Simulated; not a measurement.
All by the program, r2SCAN, independent particles, without spin-orbit coupling, without spin polarisation; meshes and broadenings differ.

Q: Order these by electronic dielectric constant ε∞ (mean of the axes), highest first.
A. TePb (Fm-3m), 33.7 Å³ an atom
B. Bi2Te3 (R-3m), 33.9 Å³ an atom
C. Li2SiPbS4 (I-42m), 20.2 Å³ an atom
D. Bi2Te2Pb2S3 (P-3m1), 29.6 Å³ an atom

A: B (34.16), A (23.43), D (16.99), C (6.71).

For reference: TePb, least direct gap 1.02 eV, ε∞ = 23.43 along the first axis, strongest peak along the first axis at 2.21 eV; Bi2Te2Pb2S3, least direct gap 0.63 eV, ε∞ = 17.42 along the first axis, strongest peak along the first axis at 2.59 eV; Li2SiPbS4, least direct gap 2.82 eV, ε∞ = 6.69 along the first axis, strongest peak along the first axis at 3.81 eV; Bi2Te3, least direct gap 0.52 eV, ε∞ = 34.78 along the first axis, strongest peak along the first axis at 1.84 eV.

Measured cost of this study's runs, whether or not they are used above, on shared hosts:

| run | level | formula | atoms | k-mesh | cutoff | dense mesh | hardware | wall time |
| --- | --- | --- | --- | --- | --- | --- | --- | --- |
| SCF and bands | PBE | TePb | 2 | 6×6×6 | 420 eV | – | 4 threads of Arm Neoverse V2 | 1 s |
| SCF and optical response | r2SCAN | TePb | 2 | 6×6×6 | 500 eV | 8×8×8 | 4 threads of Arm Neoverse V2 | 31 s |
| SCF and bands | PBE | Bi2Te2Pb2S3 | 9 | 6×6×2 | 420 eV | – | 4 threads of Intel Xeon 6975P-C (Granite Rapids) | 6.1 s |
| SCF and optical response | r2SCAN | Bi2Te2Pb2S3 | 9 | 6×6×2 | 500 eV | 6×6×2 | 4 threads of Intel Xeon 6975P-C (Granite Rapids) | 1.9 min |
| SCF and bands | PBE | Li2SiPbS4 | 8 | 5×5×5 | 420 eV | – | 4 threads of Arm Neoverse V2 | 6.6 s |
| SCF and optical response | r2SCAN | Li2SiPbS4 | 8 | 5×5×5 | 500 eV | 6×6×6 | 4 threads of Arm Neoverse V2 | 92 s |
| SCF and bands | PBE | Bi2Te3 | 5 | 6×6×6 | 420 eV | – | 4 threads of Intel Xeon Platinum 8559C (Emerald Rapids) | 5.9 s |
| SCF and optical response | r2SCAN | Bi2Te3 | 5 | 6×6×6 | 500 eV | 6×6×6 | 4 threads of Intel Xeon Platinum 8559C (Emerald Rapids) | 3.8 min |
